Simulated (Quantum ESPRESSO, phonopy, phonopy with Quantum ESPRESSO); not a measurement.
## Grüneisen parameters and expansion of NaI (Fm-3m)

Symmetry: Fm-3m, No. 225, cubic system. The conventional cell has a = 6.263 Å, b = 6.263 Å, c = 6.263 Å, α = 90.00°, β = 90.00°, γ = 90.00°. Nearest to Na lie 6 I at 3.13 Å. Nearest to I lie 6 Na at 3.13 Å. Farther neighbours and most contacts between anions are not listed.

* method: DFT LDA, scalar-relativistic, plane waves, PseudoDojo norm-conserving pseudopotentials
* program: Quantum ESPRESSO 7.5, phonopy with Quantum ESPRESSO 4.10.0 / 7.5 and phonopy 4.10.0
* settings of one run: cutoff 88 Ry, 6×6×6 k-mesh, fixed occupations, 2×2×2 supercell, supercell k mesh 3×3×3, displacement 0.02 Å
* notes: The supercell is 7.4 Å across at its narrowest and was not tested against a larger one: only its own wavevectors are exact, and acoustic branches between them, with the entropy at low temperature, can be off.
* volume expansion coefficient at 300 K: 136.1 1e-6/K
* isothermal bulk modulus at 300 K: 16.87 GPa
* C_P at 300 K: 26.30 J/mol-atom/K
* Grüneisen parameter at 300 K: 1.803
* mean mode Grüneisen parameter at 300 K: 1.70

Near room temperature NaI expands by 136 × 10⁻⁶/K in volume by LDA, with C_P = 26.3 J/(mol K) per mole of atoms and B_T = 16.9 GPa. The table stops at 500 K because beyond it the fitted volume comes within 1 % of the largest computed cell, where the fit loses its support.

Measured cost of this study's runs, whether or not they are used above (LDA, NaI, cutoff 88 Ry), on shared hosts:

| program | run | atoms | k-mesh | supercell | hardware | runs | wall time |
| --- | --- | --- | --- | --- | --- | --- | --- |
| Quantum ESPRESSO's pw.x | SCF | 2 | 6×6×6 | – | 4 MPI ranks of Intel Xeon 6975P-C (Granite Rapids) | 7 | 3 to 4.1 s each |
| Quantum ESPRESSO's pw.x | cell relaxation | 2 | 6×6×6 | – | 4 MPI ranks of Intel Xeon 6975P-C (Granite Rapids) | 1 | 21 s |
| Quantum ESPRESSO's ph.x | phonons by linear response | 2 | 6×6×6 | – | 4 MPI ranks of Intel Xeon 6975P-C (Granite Rapids) | 6 | 46 to 61 s each |
| Quantum ESPRESSO's pw.x | SCF | 16 in the unit cell | 3×3×3 | 2×2×2 | 2 MPI ranks of Intel Xeon 6975P-C (Granite Rapids) | 7 | 3 to 4.3 min each |

Each time is that of one step. Some steps read the files of earlier runs, which need not all be listed here.

[Hosts, paths, dates, database ids (printed as entryN), source tags and the programs' standing remarks are cut or masked in the printed files.]

[A step with changed settings may run another functional than the one named; its input shows which.]
